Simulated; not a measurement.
# S_H in AlH3 (R-3c), charge +1

How does the lattice of AlH3 (R-3c) respond to S_H at charge +1, and which states lie at the filling edge? The model is a cell of 64 host atoms with 1 H taken out and 1 S put in.

Method: plane-wave PAW DFT, LDA; relaxation and single points of a defect supercell at fixed charge in a uniform background.

### 1. The structure

The cell holds 64 atoms: 16 Al, 47 H and 1 S. Its edges and angles: a = 9.236 Å, b = 9.236 Å, c = 9.236 Å, α = 55.4°, β = 55.4°, γ = 55.4°. It derives from AlH3 (space group R-3c). Nearest the centre at fractional (0.375, 0.546, 0.704): S28 at 0.00 Å, Al25 at 1.71 Å, Al58 at 1.71 Å, H31 at 2.41 Å, H13 at 2.41 Å, H29 at 2.41 Å, H23 at 2.41 Å, H14 at 2.44 Å. The cell carries charge +1.

Screening for the image-charge correction: ε∞ = (5.15, 5.15, 5.35), ε0 = (11.67, 11.67, 14.54), computed on the host (DFPT, LDA).

The cell's shortest repeat is 8.6 Å.

### 2. Geometry, LDA

Random displacements of about 0.03 Å break the site symmetry at the start, so that the relaxation can reach a distorted minimum if there is one. Forces are taken at one point at (¼, ¼, ¼). The cell holds 1 electron fewer than the neutral one, with a uniform background that keeps it neutral on the whole.

Input file qp1.relax/input.yaml:

```yaml
crystal:
  lattice:
    - [4.29437445, 2.47935828, 7.79164247]
    - [-4.29437445, 2.47935828, 7.79164247]
    - [0.0, -4.95871645, 7.7916425]
  atoms:
    - { symbol: Al, position: [0.25, 0.25, 0.25] }
    - { symbol: Al, position: [0.0, 0.0, 0.0] }
    - { symbol: H, position: [0.20360754, 0.375, 0.04639246] }
    - { symbol: H, position: [0.375, 0.04639246, 0.20360754] }
    - { symbol: H, position: [0.45360754, 0.29639246, 0.125] }
    - { symbol: H, position: [0.125, 0.45360754, 0.29639246] }
    - { symbol: H, position: [0.29639246, 0.125, 0.45360754] }
    - { symbol: H, position: [0.04639246, 0.20360754, 0.375] }
    - { symbol: Al, position: [0.25, 0.25, 0.75] }
    - { symbol: Al, position: [0.0, 0.0, 0.5] }
    - { symbol: H, position: [0.20360754, 0.375, 0.54639246] }
    - { symbol: H, position: [0.375, 0.04639246, 0.70360754] }
    - { symbol: H, position: [0.45360754, 0.29639246, 0.625] }
    - { symbol: H, position: [0.125, 0.45360754, 0.79639246] }
    - { symbol: H, position: [0.29639246, 0.125, 0.95360754] }
    - { symbol: H, position: [0.04639246, 0.20360754, 0.875] }
    - { symbol: Al, position: [0.25, 0.75, 0.25] }
    - { symbol: Al, position: [0.0, 0.5, 0.0] }
    - { symbol: H, position: [0.20360754, 0.875, 0.04639246] }
    - { symbol: H, position: [0.375, 0.54639246, 0.20360754] }
    - { symbol: H, position: [0.45360754, 0.79639246, 0.125] }
    - { symbol: H, position: [0.125, 0.95360754, 0.29639246] }
    - { symbol: H, position: [0.29639246, 0.625, 0.45360754] }
    - { symbol: H, position: [0.04639246, 0.70360754, 0.375] }
    - { symbol: Al, position: [0.25, 0.75, 0.75] }
    - { symbol: Al, position: [0.0, 0.5, 0.5] }
    - { symbol: H, position: [0.20360754, 0.875, 0.54639246] }
    - { symbol: S, position: [0.375, 0.54639246, 0.70360754] }
    - { symbol: H, position: [0.45360754, 0.79639246, 0.625] }
    - { symbol: H, position: [0.125, 0.95360754, 0.79639246] }
    - { symbol: H, position: [0.29639246, 0.625, 0.95360754] }
    - { symbol: H, position: [0.04639246, 0.70360754, 0.875] }
    - { symbol: Al, position: [0.75, 0.25, 0.25] }
    - { symbol: Al, position: [0.5, 0.0, 0.0] }
    - { symbol: H, position: [0.70360754, 0.375, 0.04639246] }
    - { symbol: H, position: [0.875, 0.04639246, 0.20360754] }
    - { symbol: H, position: [0.95360754, 0.29639246, 0.125] }
    - { symbol: H, position: [0.625, 0.45360754, 0.29639246] }
    - { symbol: H, position: [0.79639246, 0.125, 0.45360754] }
    - { symbol: H, position: [0.54639246, 0.20360754, 0.375] }
    - { symbol: Al, position: [0.75, 0.25, 0.75] }
    - { symbol: Al, position: [0.5, 0.0, 0.5] }
    - { symbol: H, position: [0.70360754, 0.375, 0.54639246] }
    - { symbol: H, position: [0.875, 0.04639246, 0.70360754] }
    - { symbol: H, position: [0.95360754, 0.29639246, 0.625] }
    - { symbol: H, position: [0.625, 0.45360754, 0.79639246] }
    - { symbol: H, position: [0.79639246, 0.125, 0.95360754] }
    - { symbol: H, position: [0.54639246, 0.20360754, 0.875] }
    - { symbol: Al, position: [0.75, 0.75, 0.25] }
    - { symbol: Al, position: [0.5, 0.5, 0.0] }
    - { symbol: H, position: [0.70360754, 0.875, 0.04639246] }
    - { symbol: H, position: [0.875, 0.54639246, 0.20360754] }
    - { symbol: H, position: [0.95360754, 0.79639246, 0.125] }
    - { symbol: H, position: [0.625, 0.95360754, 0.29639246] }
    - { symbol: H, position: [0.79639246, 0.625, 0.45360754] }
    - { symbol: H, position: [0.54639246, 0.70360754, 0.375] }
    - { symbol: Al, position: [0.75, 0.75, 0.75] }
    - { symbol: Al, position: [0.5, 0.5, 0.5] }
    - { symbol: H, position: [0.70360754, 0.875, 0.54639246] }
    - { symbol: H, position: [0.875, 0.54639246, 0.70360754] }
    - { symbol: H, position: [0.95360754, 0.79639246, 0.625] }
    - { symbol: H, position: [0.625, 0.95360754, 0.79639246] }
    - { symbol: H, position: [0.79639246, 0.625, 0.95360754] }
    - { symbol: H, position: [0.54639246, 0.70360754, 0.875] }
  host:
    repeats: [2, 2, 2]
    atoms:
      - { symbol: Al, position: [0.5, 0.5, 0.5] }
      - { symbol: Al, position: [0.0, 0.0, 0.0] }
      # ... 6 more atoms of the perfect host
total_charge: 1
basis:
  ecutwfc: 420
  xc_grid: 2
hamiltonian:
  xc: lda
kpoints:
  mp_grid: { grid: [1, 1, 1], shift: [0.25, 0.25, 0.25] }
scf:
  occupations: { method: fixed }
  max_iter: 100
output:
  forces: true
  charged_corrections:
    epsilon: [5.15, 5.15, 5.35]
    static_epsilon: [11.67, 11.67, 14.54]
    defect_position: [0.375, 0.55869, 0.69131]
relax:
  f_tol: 0.02
  max_steps: 80
  random_displacement: { amplitude: 0.03, seed: 9990 }
checkpoint:
  write: "../qp1.relax.run"
  compress: false
  write_wavefunctions: true
  write_every: 100000
```

The run is started by

```bash
> dft run input.yaml --threads 2 --pin off --max-ram 3768MiB --backend cpu --events-out ev --progress --plain --runs-dir out
```

Numbers of over 12 decimals in the logs are rounded to 6 here.

Output:

```text
[... repeated set-up lines and file paths are left out, and long positions are rounded to six places ...]
Engine: dft, aarch64-unknown-linux-gnu
Pseudopotentials: kind: paw
Pseudopotential: Al, paw, valence charge 3, recommended cutoff 420 eV (normal), Al.paw
Pseudopotential: H, paw, valence charge 1, recommended cutoff 420 eV (normal), H.paw
Pseudopotential: S, paw, valence charge 6, recommended cutoff 420 eV (normal), S.paw
Functional definition: SPW92
  exchange = slater_x
  correlation = pw_c
Crystal: 64 atoms, lattice volume = 497.759 Å³
Basis set: ecut = 420 eV, 9777 PW (Γ), exchange–correlation on 128×128×128 points (8 copies of the dense FFT grid, shifted against one another)
Bands: 114, of which v1, the nominal top of the filled ones, is band 50 counted from 1 (49 counted from 0)
Symmetry: 1 space group operations
k-points: 1
Non-local potential: Al, projectors of the file, l = 0: 2, l = 1: 2, l = 2: 1
Non-local potential: H, projectors of the file, l = 0: 2, l = 1: 1
Non-local potential: S, projectors of the file, l = 0: 2, l = 1: 2, l = 2: 2
PAW form: soft (Blöchl's): semilocal exchange-correlation on the pseudo side does not see the compensation charge
PAW frozen core: Al, regenerated for the run's functional, and the local potential with it (the file was generated under x = pbe(κ = 0.804, μ = 0.219515), c = pbe(β = 0.066725))
PAW frozen core: S, regenerated for the run's functional, and the local potential with it (the file was generated under x = pbe(κ = 0.804, μ = 0.219515), c = pbe(β = 0.066725))
PAW one-centre angular grid: Al, 110 points (default); XC on 64 Gauss nodes
PAW one-centre angular grid: H, 110 points (default); XC on 64 Gauss nodes
PAW one-centre angular grid: S, 110 points (default); XC on 64 Gauss nodes
Initial density: superposition of atomic densities (neutral atoms scaled as one to the charged cell's electrons: chi_scale 0, normalization atom), corrected by the library's trained network
Initial wavefunctions: pseudopotential atomic-orbital guess
Functional: x = slater, c = lda
SCF iter   1: F=—  HF=-9804.191798 eV  |F-HF|=—  |Δ(HF+E_count)|=         —  Δρ=1.50e-2  dr2=1.10e0  ethr=1.77e-3  ⟨swp⟩=5.0  Hψ=387  notcnv=0  defer=62
preconditioner: auto → Resta (q_TF=auto, 2.088 Å⁻¹)  ε∞=3.1  [insulator: Δε(μ)=0.079 eV  Ē_g=11.621 eV  n_scr=70 (ndim 8)  ℏωp=16.6 eV  f_vac=0.000  ε∞_Penn≈3.1]
SCF iter   2: F=—  HF=-9804.010784 eV  |F-HF|=—  |Δ(HF+E_count)|=   1.81e-1  Δρ=1.20e-2  dr2=8.80e-1  ethr=1.10e-3  ⟨swp⟩=2.0  Hψ=123  notcnv=0  defer=62
SCF iter   3: F=—  HF=-9803.947280 eV  |F-HF|=—  |Δ(HF+E_count)|=   6.35e-2  Δρ=8.13e-3  dr2=4.19e-1  ethr=8.80e-4  ⟨swp⟩=2.0  Hψ=56  notcnv=0  defer=59
SCF iter   4: F=—  HF=-9803.905933 eV  |F-HF|=—  |Δ(HF+E_count)|=   4.13e-2  Δρ=6.77e-3  dr2=3.03e-1  ethr=4.19e-4  ⟨swp⟩=1.0  Hψ=55  notcnv=0  defer=59
SCF iter   5: F=—  HF=-9803.875023 eV  |F-HF|=—  |Δ(HF+E_count)|=   3.09e-2  Δρ=3.98e-3  dr2=9.83e-2  ethr=3.03e-4  ⟨swp⟩=1.0  Hψ=55  notcnv=0  defer=59
SCF iter   6: F=—  HF=-9803.881895 eV  |F-HF|=—  |Δ(HF+E_count)|=   6.87e-3  Δρ=8.62e-3  dr2=4.45e-1  ethr=9.83e-5  ⟨swp⟩=1.0  Hψ=55  notcnv=0  defer=60  recentre
SCF iter   7: F=—  HF=-9803.875080 eV  |F-HF|=—  |Δ(HF+E_count)|=   6.82e-3  Δρ=4.63e-3  dr2=1.36e-1  ethr=9.83e-5  ⟨swp⟩=1.0  Hψ=55  notcnv=0  defer=59
SCF iter   8: F=—  HF=-9803.877642 eV  |F-HF|=—  |Δ(HF+E_count)|=   2.56e-3  Δρ=7.90e-3  dr2=3.96e-1  ethr=9.83e-5  ⟨swp⟩=1.0  Hψ=55  notcnv=0  defer=59  recentre
SCF iter   9: F=—  HF=-9803.867774 eV  |F-HF|=—  |Δ(HF+E_count)|=   9.87e-3  Δρ=1.16e-3  dr2=1.39e-2  ethr=9.83e-5  ⟨swp⟩=1.0  Hψ=122  notcnv=0  defer=59
SCF iter  10: F=—  HF=-9803.868082 eV  |F-HF|=—  |Δ(HF+E_count)|=   3.08e-4  Δρ=3.31e-3  dr2=7.01e-2  ethr=1.39e-5  ⟨swp⟩=1.0  Hψ=55  notcnv=0  defer=59  recentre
[...]
SCF iter  91: F=—  HF=-9803.865451 eV  |F-HF|=—  |Δ(HF+E_count)|=   3.18e-5  Δρ=8.59e-4  dr2=4.00e-3  ethr=2.28e-6  ⟨swp⟩=1.0  Hψ=55  notcnv=0  defer=59
SCF iter  92: F=—  HF=-9803.866045 eV  |F-HF|=—  |Δ(HF+E_count)|=   5.94e-4  Δρ=6.34e-3  dr2=2.33e-1  ethr=2.28e-6  ⟨swp⟩=1.0  Hψ=55  notcnv=0  defer=59  recentre
SCF iter  93: F=—  HF=-9803.865848 eV  |F-HF|=—  |Δ(HF+E_count)|=   1.97e-4  Δρ=6.37e-3  dr2=2.34e-1  ethr=2.28e-6  ⟨swp⟩=1.0  Hψ=55  notcnv=0  defer=59
SCF iter  94: F=—  HF=-9803.865486 eV  |F-HF|=—  |Δ(HF+E_count)|=   3.61e-4  Δρ=7.95e-3  dr2=3.36e-1  ethr=2.28e-6  ⟨swp⟩=1.0  Hψ=55  notcnv=0  defer=59
SCF iter  95: F=—  HF=-9803.865435 eV  |F-HF|=—  |Δ(HF+E_count)|=   5.13e-5  Δρ=8.88e-4  dr2=4.28e-3  ethr=2.28e-6  ⟨swp⟩=1.0  Hψ=55  notcnv=0  defer=59
SCF iter  96: F=—  HF=-9803.865455 eV  |F-HF|=—  |Δ(HF+E_count)|=   2.04e-5  Δρ=8.41e-4  dr2=3.85e-3  ethr=2.28e-6  ⟨swp⟩=1.0  Hψ=55  notcnv=0  defer=59
SCF iter  97: F=—  HF=-9803.865462 eV  |F-HF|=—  |Δ(HF+E_count)|=   7.04e-6  Δρ=9.13e-4  dr2=4.48e-3  ethr=2.28e-6  ⟨swp⟩=1.0  Hψ=55  notcnv=0  defer=59
SCF iter  98: F=—  HF=-9803.865533 eV  |F-HF|=—  |Δ(HF+E_count)|=   7.08e-5  Δρ=9.08e-4  dr2=4.46e-3  ethr=2.28e-6  ⟨swp⟩=1.0  Hψ=173  notcnv=0
SCF iter  99: F=—  HF=-9803.865564 eV  |F-HF|=—  |Δ(HF+E_count)|=   3.09e-5  Δρ=8.91e-4  dr2=4.33e-3  ethr=2.28e-6  ⟨swp⟩=1.0  Hψ=173  notcnv=0
SCF iter 100: F=—  HF=-9803.865525 eV  |F-HF|=—  |Δ(HF+E_count)|=   3.95e-5  Δρ=8.93e-4  dr2=4.33e-3  ethr=2.28e-6  ⟨swp⟩=1.0  Hψ=173  notcnv=0
Error: did not converge after 100 iterations: dr2 = 4.33e-3 (threshold 1.00e-5), under the density mixer `msr1`, which `scf.mixing.algorithm: auto` chose by the deck's other keys (type `scf.mixing.algorithm: msr1` to keep it); [...]
```

Run time: 21 s. Hardware: 2 threads of Arm Neoverse V2, shared host; peak memory 0.57 GiB.

In the SCF lines HF is the Harris–Foulkes energy and dr2 the Hartree energy of the density residual, in eV; the loop may stop once dr2 is under the threshold and the program's other checks hold. Hψ counts applications of the Hamiltonian.

Residual by cycle:

cycle, log10 residual and a bar from the least value:
```
        1        0.0 ##############################
       10       -1.2 ################
       19       -0.4 #########################
       28       -2.1 #####
       37       -2.2 #####
       46       -2.2 #####
       55       -1.8 #########
       64       -2.3 ###
       73       -2.6 
       82       -2.5 #
       91       -2.4 ##
      100       -2.4 ###
```

No converged result was reached; the numbers in the log don't describe the system.

After 100 cycles the residual stands at 0.0043, against 0.0033 at cycle 51 and a least value of 0.0023. The cap of 100 cycles in the input ended the loop.

The program's message: “Error: did not converge after 100 iterations: dr2 = 4.33e-3 (threshold 1.00e-5), under the density mixer `msr1`, which `scf.mixing.algorithm: auto` chose by the deck's other keys (type `scf.mixing.alg …”

[end of part 1 of 3]

[Logs are printed without paths, hosts, clocks, repeated set-up lines and the standing remarks that a program may print on its own settings, such as how far it seeks lower states.]

[Hosts, paths, dates, database ids (printed as entryN), source tags and the programs' standing remarks are cut or masked in the printed files.]

[A defect's name tells the site on which it was built; relaxed atoms can leave that site.]

[For some hosts the program warned that the k-mesh of the response run may be too coarse for force constants and the static dielectric constant; such warnings are not shown here.]
